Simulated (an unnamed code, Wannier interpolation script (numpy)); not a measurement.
# Strain and the Hall conductivities of GaBi, part 2 of 2

How sensitive is the Hall response of GaBi to the lattice?

unnamed code; PBE, plane waves, spinors with spin–orbit coupling; Wannier interpolation.

So far. Step 5 (SCF on spinors, the unnamed code): The run, held to time reversal, converged; its Fermi energy lies at 7.95 eV on this program's zero. Step 6 (The Wannier set): The run wrote the overlaps, projections and energies for the next step.

### Step 8. The state with spin–orbit coupling, the unnamed code

Level of this step: PBE plane-wave DFT on spinors with spin-orbit coupling, PAW potentials (unnamed code).

The cell is changed (axial strain +0.080, counted from the unstrained cell), and the chain is run anew.

The cell differs from the one that the last finished run ended in (a 4.455 → 4.604 Å, b 4.455 → 4.331 Å, c 4.455 → 4.604 Å, α 60.0 → 61.9°, β 60.0 → 56.1°, γ 60.0 → 61.9°).

File input.yaml:

```yaml
crystal:
  lattice:
    - [0.0, 3.43727739, 3.0625201]
    - [3.0625201, 0.0, 3.0625201]
    - [3.0625201, 3.43727739, 0.0]
  atoms:
    - { symbol: Ga, position: [0.25, 0.25, 0.25] }
    - { symbol: Bi, position: [0.0, 0.0, 0.0] }
kpoints:
  mp_grid: { grid: [6, 6, 6] }
  band_path:
    path:
      - [0.0, 0.0, 0.0]
      - [0.5, 0.5, 0.0]
      - [0.75, 0.5, 0.25]
      - [0.5, 0.0, 0.0]
      - [0.0, 0.0, 0.0]
      - [0.5, 0.0, 0.5]
    npoints: 15
scf:
  occupations: { method: fermi_dirac, width: 0.05 }
  n_extra_bands: 10
  max_iter: 120
hamiltonian:
  xc: pbe
magnetization:
  noncollinear: true
  spin_orbit: true
output:
  write_bands: true
  eigenvalues: true
checkpoint:
  write: ck
```

Started as:

```console
$ dft run input.yaml --threads 2 --pin off --max-ram 5120MiB --backend cpu --events-out ev --progress --plain --runs-dir out
```

Numbers of over 12 decimals in the logs are rounded to 6 here.

The program printed:

```text
[...]
Crystal: 2 atoms, lattice volume = 64.477 Å³
Basis set: ecut = 420 eV, 1267 PW (Γ)
Bands: 38, of which v1, the nominal top of the filled ones, is band 28 counted from 1 (27 counted from 0)
Symmetry: 8 space group operations + 8 with time reversal
[...]
k-points: 30 of 216 (time reversal used)
Projection manifold: j_resolved (fully-relativistic pseudo-atomic orbitals)
[...]
k-point 0: bands = [... 24 lower, 6.0158, 6.0158, 7.9748, 7.9748, 8.4772, 8.4772, 10.0945, 10.0945, ... 6 higher]
  k-point 1: bands = [... 24 lower, 6.2010, 6.2363, 7.6682, 7.8102, 8.0788, 8.0794, 10.3170, 10.6461, ... 6 higher]
  k-point 2: bands = [... 24 lower, 5.8147, 5.8234, 7.2274, 7.2635, 7.4946, 7.5043, 10.9553, 11.0939, ... 6 higher]
  k-point 29: bands = [... 24 lower, 5.0583, 5.0583, 6.0157, 6.0157, 9.0248, 9.0248, 9.0598, 9.0598, ... 6 higher]
[key lines of the parts left out:]
SCF converged after 9 iterations
Magnetization: |M| = 0.0000 μB,  M = (+0.0000, +0.0000, +0.0000) μB
Free energy (F): -16221.414584 eV
Fermi energy:    7.548110 eV
```

Wall time 37 s (2 threads of Arm Neoverse N1, shared host); peak memory 0.55 GiB.

Read from the output:

```
Fermi energy : 7.548 eV
```

The run, held to time reversal, converged; its Fermi energy lies at 7.55 eV on this program's zero.

### Step 9. Overlaps and projections

The Wannier step is made anew for this run.

Trial orbitals: Ga 4s, Ga 4p, Bi 6s and Bi 6p (16 spinor functions). The windows are counted from the Fermi energy of the run before: outer to 13.3 eV above it, frozen to 2.8 eV.

input.yaml, the sections that differ from step 8:

```yaml
kpoints:
  mp_grid: { grid: [6, 6, 6] }
checkpoint:
  read: ck
output:
  wannier:
    kmesh: [4, 4, 4]
    projections:
      - { species: Ga, l: s, shell: 4 }
      - { species: Ga, l: p, shell: 4 }
      - { species: Bi, l: s, shell: 6 }
      - { species: Bi, l: p, shell: 6 }
    seedname: w
    disentanglement: { window: [-4.67, 20.83], frozen_window: [-4.67, 10.3] }
# crystal, scf, hamiltonian, magnetization: as in step 8
```

The program printed:

```text
[...]
Crystal: 2 atoms, lattice volume = 64.477 Å³
Basis set: ecut = 420 eV, 1267 PW (Γ)
Bands: 38, of which v1, the nominal top of the filled ones, is band 28 counted from 1 (27 counted from 0)
Symmetry: 8 space group operations + 8 with time reversal
[...]
k-points: 30 of 216 (time reversal used)
Projection manifold: j_resolved (fully-relativistic pseudo-atomic orbitals)
[...]
k-point 0: bands = [... 24 lower, 6.0158, 6.0158, 7.9748, 7.9748, 8.4772, 8.4772, 10.0945, 10.0945, ... 6 higher]
  k-point 1: bands = [... 24 lower, 6.2010, 6.2363, 7.6682, 7.8102, 8.0788, 8.0794, 10.3170, 10.6460, ... 6 higher]
  k-point 2: bands = [... 24 lower, 5.8147, 5.8234, 7.2274, 7.2635, 7.4946, 7.5043, 10.9553, 11.0938, ... 6 higher]
  k-point 29: bands = [... 24 lower, 5.0583, 5.0583, 6.0156, 6.0156, 9.0249, 9.0249, 9.0598, 9.0598, ... 6 higher]
[key lines of the parts left out:]
SCF converged after 3 iterations
Magnetization: |M| = 0.0000 μB,  M = (+0.0000, +0.0000, +0.0000) μB
Free energy (F): -16221.414584 eV
Fermi energy:    7.548107 eV
```

Wall time 55 s (2 threads); peak memory 0.61 GiB.

The run warns that some states missed the solver's threshold; the test on the path below shows whether that reached the model.

The run wrote the overlaps, projections and energies for the next step.

### Step 10. Sums over the zone

The script again builds its own model from the overlaps and sums it.

File berry.in:

```
seed = w
model = projections
fermi_energy = 7.54811
temperature = 300
threads = 2
electrons = 8
meshes = 28 28 28  56 56 56  84 84 84
reduce_mesh = true
outer_window = -4.67 19.40
frozen_window = -4.67 10.55
subspace_iterations = 15
spread_steps = 150
start = atomic
broadening = 0.1
plane = -0.0 -0.5 -0.5  0 1 0  0 0 1
plane_points = 61
node_window = 0.2
node_mesh = 14
bands_file = bands.tsv
path = 0 0 0  0.5 0.5 0  0.75 0.5 0.25  0.5 -0 0  0 0 0  0.5 0 0.5
check_window = 1.5
```

Started as:

```console
$ python berry.py berry.in
```

The program printed:

```text
Wannier interpolation of Berry-phase quantities

 bands 50, functions 16, k-points 64 (4 4 4), neighbours 10
 states in the outer window: 21 to 28; frozen: 9 to 14
 subspace: Omega_I = 27.4750 A^2 after 15 iterations; least singular value of the projections 3.78e-01; spread descent 15 steps; share on the trial orbitals 0.9849
 total spread 40.0423 A^2
   n      centre (A)                     spread (A^2)
   1    1.5313    1.7186    1.5313     1.7034
   2    1.5313    1.7186    1.5313     1.7034
   3    1.5313    1.7186    1.5313     2.8744
   4    1.5313    1.7186    1.5313     2.8744
   5    1.5313    1.7186    1.5313     2.8742
   6    1.5313    1.7186    1.5313     2.8742
[...]
sums are averaged over 16 operations of the point group (8 with time reversal)
 Fermi level of the model for 8 electrons at 300 K: 7.7257 eV (+178 meV from the typed one)

 bands on the path within 1.5 eV of the Fermi level: miss against the run's own, r.m.s. 51.3 meV, largest 195 meV (489 levels)
 model ready after 7 s

 anomalous Hall conductivity at the Fermi level (S/cm)
   mesh            T = 0: yz          zx          xy    |  T: yz          zx          xy       seconds   points summed
   28   28   28          0.0         0.0         0.0  |         0.0         0.0         0.0       9.5     21952
   56   56   56          0.0         0.0         0.0  |         0.0         0.0         0.0       6.9     15616
   84   84   84          0.0         0.0         0.0  |         0.0         0.0         0.0      20.0     46464
 mesh 28 28 28: spin Hall z:xy x:yz y:zx     159.1     209.5      72.3; orbital   -1037.6   -1013.8    -814.9; Nernst   0.000   0.000   0.000
 mesh 56 56 56: spin Hall z:xy x:yz y:zx     165.4     259.8      70.3; orbital   -1030.9    -946.3    -807.2; Nernst   0.000   0.000   0.000
 mesh 84 84 84: spin Hall z:xy x:yz y:zx     163.7     254.2      98.0; orbital   -1032.7    -961.2    -803.6; Nernst   0.000   0.000   0.000
 largest part removed by the averaging on the shifted mesh 28 28 28 (noise of model and mesh): ahc 3, shc 87, ohc 48

 at the Fermi level, T = 300 K: states below 8.000, density of states 0.240 /eV a cell
[...]
plasma energies xx yy zz (eV):    2.535    2.638    2.535
[...]
spin Hall conductivity ((hbar/e) S/cm); rows current, columns field
   x         0.0        0.0        0.0
             0.0        0.0      254.2
             0.0     -163.7        0.0
   y         0.0        0.0      -98.0
             0.0        0.0        0.0
            98.0        0.0        0.0
   z         0.0      163.7        0.0
          -254.2        0.0        0.0
             0.0        0.0        0.0
 orbital (atom-centred) Hall conductivity ((hbar/e) S/cm); rows current, columns field
   x         0.0        0.0        0.0
             0.0        0.0     -961.2
             0.0     1032.7        0.0
   y         0.0        0.0      803.6
             0.0        0.0        0.0
          -803.6        0.0        0.0
   z         0.0    -1032.7        0.0
           961.2        0.0        0.0
             0.0        0.0        0.0
 Berry curvature dipole D_ab:   0.2957   0.0000   0.0000   0.0000   0.0000   0.0000   0.0000   0.0000  -0.2957

[...]
curvature map on 61 x 61 points: largest |Omega| x y z (A^2)      193.8      220.3      210.2

 touching points of neighbouring bands within 0.2 eV: 8 found (1 s; the search isn't exhaustive)
    k (fractional)              lower band  E-EF (eV)  Chern number
   0.1342   0.0000   0.1342        7      -0.008 line or unresolved
  -0.1295   0.0000  -0.1295        7       0.030 line or unresolved
   0.2247   0.2195   0.2247        9       0.146 line or unresolved
   0.2994   0.2813   0.2994        9      -0.072 line or unresolved
  -0.2794  -0.2624  -0.2794        9      -0.017 line or unresolved
  -0.2369  -0.2306  -0.2369        7      -0.198 line or unresolved
   0.2048   0.0000   0.0089        7      -0.080 line or unresolved
   0.0080   0.0000   0.2150        7      -0.118 line or unresolved

 done after 46 s
```

Run time: 46 s. Hardware: 2 threads; peak memory 0.18 GiB; 87 s of CPU time.

The model misses the run's bands near the Fermi energy by more than 50 meV r.m.s. or 400 meV, so its sums are not taken as properties.

Read from the output:

* least singular value of the projections: 0.3779
* miss along the path near the Fermi energy, r.m.s.: 0.05131 eV
* miss along the path near the Fermi energy, largest: 0.1947 eV

### Step 11. Outcome

| Quantity | Value |
| --- | --- |
| comparison | none obtained |

What this shows: Fewer than two runs gave values that stand (unstrained: the model missed its limits, volume strain -0.030: the model missed its limits and axial strain +0.080: the model missed its limits), so the series gives no comparison.

[Logs and program files are shortened in this print: banners, set-up blocks, solver, clock and traceback lines can be left out without a mark of their own.]

[Logs are printed without paths, hosts, clocks, repeated set-up lines and the standing remarks that a program may print on its own settings, such as how far it seeks lower states.]

[Hosts, paths, dates, database ids (printed as entryN), source tags and the programs' standing remarks are cut or masked in the printed files.]

[Where a cell is said to come from a database of computed structures, the database is the Materials Project.]

[Lattice constants of own cells that a recipe calls measured were typed without a cited source.]
